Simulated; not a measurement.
# Optical spectrum of BS4N (model structure), level by level

How far do the settings move the optical read-outs of BS4N (model structure)? The cell was made here by substitution or stacking, whether or not such a phase is known. It was built so: All O replaced by S and P replaced by N in the I-4 structure of BPO4.

Method: DFT, PBE, plane-wave PAW, default files, scalar-relativistic, independent-particle optical response without local fields.

## Step 1: The structure

Symmetry: I-4, No. 82, tetragonal system. The conventional cell has a = 5.360 Å, b = 5.360 Å, c = 8.216 Å, α = 90.00°, β = 90.00°, γ = 90.00°. Nearest to S lie 1 B at 1.78 Å and 1 N at 1.91 Å. N has 4 S at 1.91 Å nearest. Nearest to B lie 4 S at 1.78 Å. All O replaced by S and P replaced by N in the I-4 structure of BPO4. Farther neighbours and most contacts between anions are not listed.

## Step 2: Relaxation

The structure was built or cut out here, so it is relaxed before any spectrum is computed.

This step: DFT, PBE, plane-wave PAW, default files, scalar-relativistic, relaxation.

input.yaml reads:

```yaml
crystal:
  lattice:
    - [-2.68012747, 2.68012747, 4.10804396]
    - [2.68012747, -2.68012747, 4.10804396]
    - [2.68012747, 2.68012747, -4.10804396]
  atoms:
    - { symbol: S, position: [0.007, 0.609, 0.878] }
    - { symbol: S, position: [0.871, 0.993, 0.602] }
    - { symbol: S, position: [0.731, 0.129, 0.122] }
    - { symbol: S, position: [0.391, 0.269, 0.398] }
    - { symbol: "N", position: [0.0, 0.0, 0.0] }
    - { symbol: B, position: [0.75, 0.25, 0.5] }
kpoints:
  mp_grid: { grid: [6, 6, 6] }
scf:
  occupations: { method: fermi_dirac, width: 0.05 }
hamiltonian:
  xc: pbe
  pseudopotentials: { kind: paw }
output:
  forces: true
  stress: true
relax:
  f_tol: 0.02
  max_steps: 50
  cell: {}
```

Started as:

```sh
$ dft run input.yaml --threads 2 --pin off --max-ram 5120MiB --backend cpu --events-out ev --progress --plain --runs-dir out
```

Numbers of over 12 decimals in the logs are rounded to 6 here.

Log:

```text
Engine: dft, aarch64-unknown-linux-gnu
Pseudopotentials: kind: paw
Pseudopotential: S, paw, valence charge 6, recommended cutoff 420 eV (normal), S.paw
Pseudopotential: N, paw, valence charge 5, recommended cutoff 420 eV (normal), N.paw
Pseudopotential: B, paw, valence charge 3, recommended cutoff 420 eV (normal), B.paw
Functional definition: PBE
  parameter kappa = 0.804
[...]
- [2.580729, -2.580729, 3.750974]
    - [2.580729, 2.580729, -3.750974]
  atoms:
    - { symbol: S, position: [0.061585, 0.630632, 0.959117] }
    - { symbol: S, position: [0.897532, 0.938415, 0.569047] }
    - { symbol: S, position: [0.671516, 0.102468, 0.040883] }
    - { symbol: S, position: [0.369368, 0.328484, 0.430953] }
    - { symbol: N, position: [3.343831374786087e-19, -7.372100654460171e-19, -6.139643321514677e-19] }
    - { symbol: B, position: [0.750000, 0.25, 0.500000] }
[key lines of the parts left out:]
SCF converged after 8 iterations
Free energy (F): -4145.703576 eV
Fermi energy:    5.563255 eV
P = ⅓ Tr σ = 0.0021 GPa (0.021 kbar)
```

Run time: 36 s. Hardware: 2 threads of Arm Neoverse V2, shared host; peak memory 0.39 GiB; 70 s of CPU time.

Relaxation path:

```csv
step,energy less that of the first step (eV),largest force component (eV/Å),pressure (GPa),volume (Å³)
1,0.0000,2.5334,7.02,118.03
2,-1.5428,1.0454,0.77,110.38
3,-1.8549,0.4516,-1.26,103.36
4,-1.8998,0.2040,-0.49,101.64
5,-1.9149,0.0250,-0.12,100.65
6,-1.9158,0.0096,0.02,100.21
7,-1.9158,0.0040,0.02,100.17
8*,-1.9102,0.0041,-0.07,100.17
9,-1.9105,0.0013,0.00,99.93
10*,-1.9103,0.0014,0.00,99.93
```

Relaxation steps marked * repeat the geometry before them on a plane-wave basis chosen anew for their cell, so energy and pressure can jump there.

The run keeps the 4 symmetry operations that it works with, so distortions that break them were not tested.

```csv
"conventional cell, symmetrised",before,after,change
a (Å),5.360,5.161,-3.7 %
b (Å),5.360,5.161,-3.7 %
c (Å),8.216,7.502,-8.7 %
volume (Å³/atom),19.67,16.65,-15.3 %
```

The atoms that moved most (Å, as changes of fractional coordinates times the final cell):

```csv
atom,dx,dy,dz,length
S1,0.124,0.294,-0.018,0.320
S2,-0.294,0.124,0.018,0.320
S3,-0.124,-0.294,-0.018,0.320
S4,0.294,-0.124,0.018,0.320
```

The relaxed structure:

```
S N B
1.0
    -2.58073    2.58073    3.75097
     2.58073   -2.58073    3.75097
     2.58073    2.58073   -3.75097
S N B
4 1 1
Cartesian
  3.9438 1.0067 -1.0011
  1.5741 1.3630 4.7521
  -1.3630 1.5741 2.7498
  1.0067 1.2177 1.0011
  0.0000 0.0000 0.0000
  0.0000 2.5807 1.8755
```

The relaxation ends with a largest force component of 0.0014 eV/Å and a pressure of 0.00 GPa.

## Step 3: Spectrum

The spectrum is a sum over vertical transitions between filled and empty bands at the fixed density, so many empty bands are needed.

This step: DFT, PBE, plane-wave PAW, default files, scalar-relativistic, independent-particle optical response without local fields.

input.yaml reads:

```yaml
crystal:
  lattice:
    - [-2.5807285247, 2.5807285247, 3.7509739248]
    - [2.5807285247, -2.5807285247, 3.7509739248]
    - [2.5807285247, 2.5807285247, -3.7509739248]
  atoms:
    - { symbol: S, position: [0.0615851343, 0.6306324476, 0.9591168123] }
    - { symbol: S, position: [0.897531678, 0.9384148657, 0.5690473133] }
    - { symbol: S, position: [0.6715156353, 0.102468322, 0.0408831877] }
    - { symbol: S, position: [0.3693675524, 0.3284843647, 0.4309526867] }
    - { symbol: "N", position: [0.0, 0.0, 0.0] }
    - { symbol: B, position: [0.75, 0.25, 0.5] }
kpoints:
  mp_grid: { grid: [6, 6, 6] }
scf:
  occupations: { method: gaussian, width: 0.02 }
hamiltonian:
  xc: pbe
  pseudopotentials: { kind: paw }
output:
  optics:
    e_range: [0, 20]
    de: 0.05
    sigma: 0.1
    nscf_kmesh: { grid: [8, 8, 8] }
    bands: auto
```

Log:

```text
[...]
Crystal: 6 atoms, lattice volume = 99.928 Å³
Basis set: ecut = 420 eV, 1957 PW (Γ)
Bands: 22, of which v1, the nominal top of the filled ones, is band 16 counted from 1 (15 counted from 0)
[...]
k-points: 36 of 216 (time reversal used)
[...]
SCF 1 converged in 9 iterations: F = -4145.703248 eV  dr2 = 8.16e-12
[...]
SCF converged after 9 iterations
Free energy (F): -4145.703248 eV
[...]
Fermi energy:    5.507465 eV
[...]
(head of the table of spectra)
# eps_inf(xx yy zz) = 10.763328 10.763328 9.904732
# eps_inf_bands = all
# eps_inf_summed_bands(xx yy zz) = 10.749605 10.749605 9.889713
# eps_inf_completed(xx yy zz) = 10.763328 10.763328 9.904732
# k_sum = mesh_cells
# eps2_relative_error = 0.0018
# eps_inf_relative_error = 0.0037
# f_sum_n_eff(xx yy zz) = 26.347559 26.347559 26.113148 of n_electrons = 32.000000
# f_sum_n_eff_momentum_only(xx yy zz) = 35.193525 35.193525 34.969990
# n_bands = 77
# n_bands_set_by = photon_energy
# valid_up_to_ev = 33.530011
# evaluated_top_ev = 54.800000
# all_electron_strengths = true
# band_completion = completed
# lanczos_steps = 7
# wanted_up_to_ev = 27.524804
# change_inside_cells = 0.0001 (estimated)
```

It took 1.8 min on 2 threads; peak memory 1.5 GiB.

Read-outs, printed or worked out from the files:

* electronic dielectric constant ε∞, mean over x, y and z (by symmetry where fewer were run): 10.48
* absorption onset, first axis (α over 10⁴ cm⁻¹, or the direct gap if that lies higher): 0.9500 eV
* main peak of Im epsilon, first axis: 4.276 eV
* photocurrent from vertical transitions in a film 500 nm thick on a perfect mirror (two passes), AM1.5G, no front reflection, all carriers collected: 55.15 mA/cm²
* least direct gap on the mesh: 0.2870 eV
* bands summed: 77
* spectra valid up to: 33.53 eV
* program's estimate of the k-sum error in Im epsilon: 0.18 %
* electrons in the f-sum: 26.35

The Im ε has structure finer than the step of the table below, so its rows give means over 0.5 eV, whole bins alone (the curve runs from 0 to 20 eV). Peaks (eV: height): E ∥ x or y 2.25: 7.52, 3.55: 11.7, 4.30: 13.2, 6.35: 9.25, 7.70: 7.45, 9.80: 6.61; E ∥ z 3.00: 6.98, 4.40: 11.3, 5.70: 9.95, 9.75: 7.17.

The Im ε by photon energy; means over each step:

```csv
photon energy (eV),E ∥ x or y,E ∥ z
0.5,0.611,0.878
1.0,0.778,1.50
1.5,2.36,2.04
2.0,5.50,3.40
2.5,5.93,5.86
3.0,7.73,6.75
3.5,10.2,5.91
4.0,9.63,8.56
4.5,9.44,9.24
5.0,5.40,5.78
5.5,5.17,7.08
6.0,7.43,7.51
6.5,8.24,5.92
7.0,5.62,5.28
7.5,6.52,3.64
8.0,6.29,4.03
8.5,5.13,5.17
9.0,5.28,5.10
9.5,5.89,5.37
10.0,5.62,6.13
10.5,3.63,4.20
11.0,3.14,3.65
11.5,3.08,2.60
12.0,2.80,2.06
12.5,2.41,1.90
13.0,2.19,1.87
13.5,1.69,1.89
14.0,1.47,1.80
14.5,1.28,1.51
15.0,1.11,1.50
15.5,0.956,1.29
16.0,0.792,1.20
16.5,0.757,1.25
17.0,0.670,1.12
17.5,0.581,0.868
18.0,0.497,0.674
18.5,0.417,0.515
19.0,0.373,0.499
19.5,0.343,0.429
```

## Step 4: Coarser mesh, 6×6×6

A change of the response mesh tests the sum over the zone.

input.yaml, as its differences from that of step 3:

```diff
@@ -24,3 +24,3 @@
     sigma: 0.1
-    nscf_kmesh: { grid: [8, 8, 8] }
+    nscf_kmesh: { grid: [6, 6, 6] }
     bands: auto
```

Log:

```text
[...]
Crystal: 6 atoms, lattice volume = 99.928 Å³
Basis set: ecut = 420 eV, 1957 PW (Γ)
Bands: 22, of which v1, the nominal top of the filled ones, is band 16 counted from 1 (15 counted from 0)
[...]
k-points: 36 of 216 (time reversal used)
[...]
SCF 1 converged in 9 iterations: F = -4145.703248 eV  dr2 = 8.16e-12
[...]
SCF converged after 9 iterations
Free energy (F): -4145.703248 eV
[...]
Fermi energy:    5.507465 eV
[...]
(head of the table of spectra)
# eps_inf(xx yy zz) = 10.762846 10.762846 9.903988
# eps_inf_bands = all
# eps_inf_summed_bands(xx yy zz) = 10.749108 10.749108 9.888971
# eps_inf_completed(xx yy zz) = 10.762846 10.762846 9.903988
# k_sum = mesh_cells
# eps2_relative_error = 0.0005
# eps_inf_relative_error = 0.0037
# f_sum_n_eff(xx yy zz) = 26.346544 26.346544 26.111109 of n_electrons = 32.000000
# f_sum_n_eff_momentum_only(xx yy zz) = 35.194355 35.194355 34.970898
# n_bands = 77
# n_bands_set_by = photon_energy
# valid_up_to_ev = 33.534509
# evaluated_top_ev = 54.650000
# all_electron_strengths = true
# band_completion = completed
# lanczos_steps = 7
# wanted_up_to_ev = 27.524804
# change_inside_cells = 0.0001 (estimated)
```

It took 1.8 min on 2 threads; peak memory 1 GiB.

Read-outs, printed or worked out from the files:

* absorption onset, first axis (α over 10⁴ cm⁻¹, or the direct gap if that lies higher): 0.9508 eV
* photocurrent from vertical transitions in a film 500 nm thick on a perfect mirror (two passes), AM1.5G, no front reflection, all carriers collected: 55.11 mA/cm²
* program's estimate of the k-sum error in Im epsilon: 0.05 %

The Im ε, E ∥ x or y has structure finer than the step of the table below, so its rows give means over 1 eV, whole bins alone (the curve runs from 0 to 20 eV). Peaks (eV: height): base run 2.2: 7.52, 3.5: 11.7, 4.3: 13.2, 6.3: 9.25, 7.7: 7.45, 9.8: 6.61; coarser mesh, 6×6×6 2.2: 7.52, 3.5: 11.7, 4.3: 13.3, 6.3: 9.25, 7.7: 7.45, 9.8: 6.61.

The runs together, line E ∥ x or y. Table of Im ε, E ∥ x or y by photon energy; means over each step:

```csv
photon energy (eV),base run,"coarser mesh, 6×6×6"
1,0.904,0.903
2,5.20,5.21
3,7.69,7.70
4,10.4,10.4
5,5.59,5.59
6,7.42,7.42
7,6.17,6.16
8,6.34,6.33
9,5.24,5.24
10,5.29,5.29
11,3.15,3.15
12,2.85,2.85
13,2.10,2.10
14,1.47,1.47
15,1.12,1.12
16,0.819,0.819
17,0.664,0.664
18,0.494,0.494
19,0.376,0.376
```

ε∞ stays at 10.5, the least direct gap stays at 0.287 eV, the onset hardly moves (0.9500 to 0.9508 eV) and the main peak stays at 4.28 eV, at about the same cost.

## Step 5: Functional RPBE

The cell stays as it is, so only the potential changes with the functional.

This step: DFT, RPBE, plane-wave PAW, default files, scalar-relativistic, independent-particle optical response without local fields.

input.yaml, as its differences from that of step 4:

```diff
@@ -17,3 +17,3 @@
 hamiltonian:
-  xc: pbe
+  xc: rpbe
   pseudopotentials: { kind: paw }
@@ -24,3 +24,3 @@
     sigma: 0.1
-    nscf_kmesh: { grid: [6, 6, 6] }
+    nscf_kmesh: { grid: [8, 8, 8] }
     bands: auto
```

Log:

```text
[...]
Crystal: 6 atoms, lattice volume = 99.928 Å³
Basis set: ecut = 420 eV, 1957 PW (Γ)
Bands: 22, of which v1, the nominal top of the filled ones, is band 16 counted from 1 (15 counted from 0)
[...]
k-points: 36 of 216 (time reversal used)
[...]
SCF 1 converged in 10 iterations: F = -4162.022395 eV  dr2 = 3.27e-13
[...]
SCF converged after 10 iterations
Free energy (F): -4162.022395 eV
[...]
Fermi energy:    5.611607 eV
[...]
(head of the table of spectra)
# eps_inf(xx yy zz) = 10.342459 10.342459 9.458065
# eps_inf_bands = all
# eps_inf_summed_bands(xx yy zz) = 10.328834 10.328834 9.443146
# eps_inf_completed(xx yy zz) = 10.342459 10.342459 9.458065
# k_sum = mesh_cells
# eps2_relative_error = 0.0018
# eps_inf_relative_error = 0.0037
# f_sum_n_eff(xx yy zz) = 26.384931 26.384931 26.152014 of n_electrons = 32.000000
# f_sum_n_eff_momentum_only(xx yy zz) = 35.127646 35.127646 34.905071
# n_bands = 77
# n_bands_set_by = photon_energy
# valid_up_to_ev = 33.671193
# evaluated_top_ev = 55.000000
# all_electron_strengths = true
# band_completion = completed
# lanczos_steps = 7
# wanted_up_to_ev = 27.524804
# change_inside_cells = 0.0000 (estimated)
```

The job ended after 1.8 min (2 threads; peak memory 1.5 GiB; 3.5 min of CPU time).

Numbers from this step:

```
electronic dielectric constant ε∞, mean over x, y and z (by symmetry where fewer were run)                                                          : 10.05
absorption onset, first axis (α over 10⁴ cm⁻¹, or the direct gap if that lies higher)                                                               : 0.9936 eV
main peak of Im epsilon, first axis                                                                                                                 : 4.315 eV
photocurrent from vertical transitions in a film 500 nm thick on a perfect mirror (two passes), AM1.5G, no front reflection, all carriers collected : 53.66 mA/cm²
least direct gap on the mesh                                                                                                                        : 0.3378 eV
spectra valid up to                                                                                                                                 : 33.67 eV
program's estimate of the k-sum error in Im epsilon                                                                                                 : 0.18 %
electrons in the f-sum                                                                                                                              : 26.38
```

The Im ε, E ∥ x or y has structure finer than the step of the table below, so its rows give means over 1 eV, whole bins alone (the curve runs from 0 to 20 eV). Peaks (eV: height): base run 2.2: 7.52, 3.5: 11.7, 4.3: 13.2, 6.3: 9.25, 7.7: 7.45, 9.8: 6.61; functional RPBE 2.3: 7.36, 3.0: 9.13, 3.6: 11.3, 4.3: 13.1, 6.5: 9.02, 7.8: 7.63, 9.8: 6.65.

The runs together, line E ∥ x or y. The Im ε, E ∥ x or y by photon energy; means over each step:

```csv
photon energy (eV),base run,functional RPBE
1,0.904,0.810
2,5.20,4.95
3,7.69,7.16
4,10.4,10.3
5,5.59,5.61
6,7.42,7.00
7,6.17,6.23
8,6.34,6.35
9,5.24,5.09
10,5.29,5.45
11,3.15,3.19
12,2.85,2.92
13,2.10,2.17
14,1.47,1.51
15,1.12,1.15
16,0.819,0.842
17,0.664,0.680
18,0.494,0.512
19,0.376,0.382
```

ε∞ goes from 10.5 to 10.0, the least direct gap goes from 0.287 to 0.338 eV, the onset goes from 0.950 to 0.994 eV and the main peak goes from 4.28 to 4.31 eV, at about the same cost.

(Continued in part 2 of 2.)

[Logs are printed without paths, hosts, clocks, repeated set-up lines and the standing remarks that a program may print on its own settings, such as how far it seeks lower states.]

[Hosts, paths, dates, database ids (printed as entryN), source tags and the programs' standing remarks are cut or masked in the printed files.]
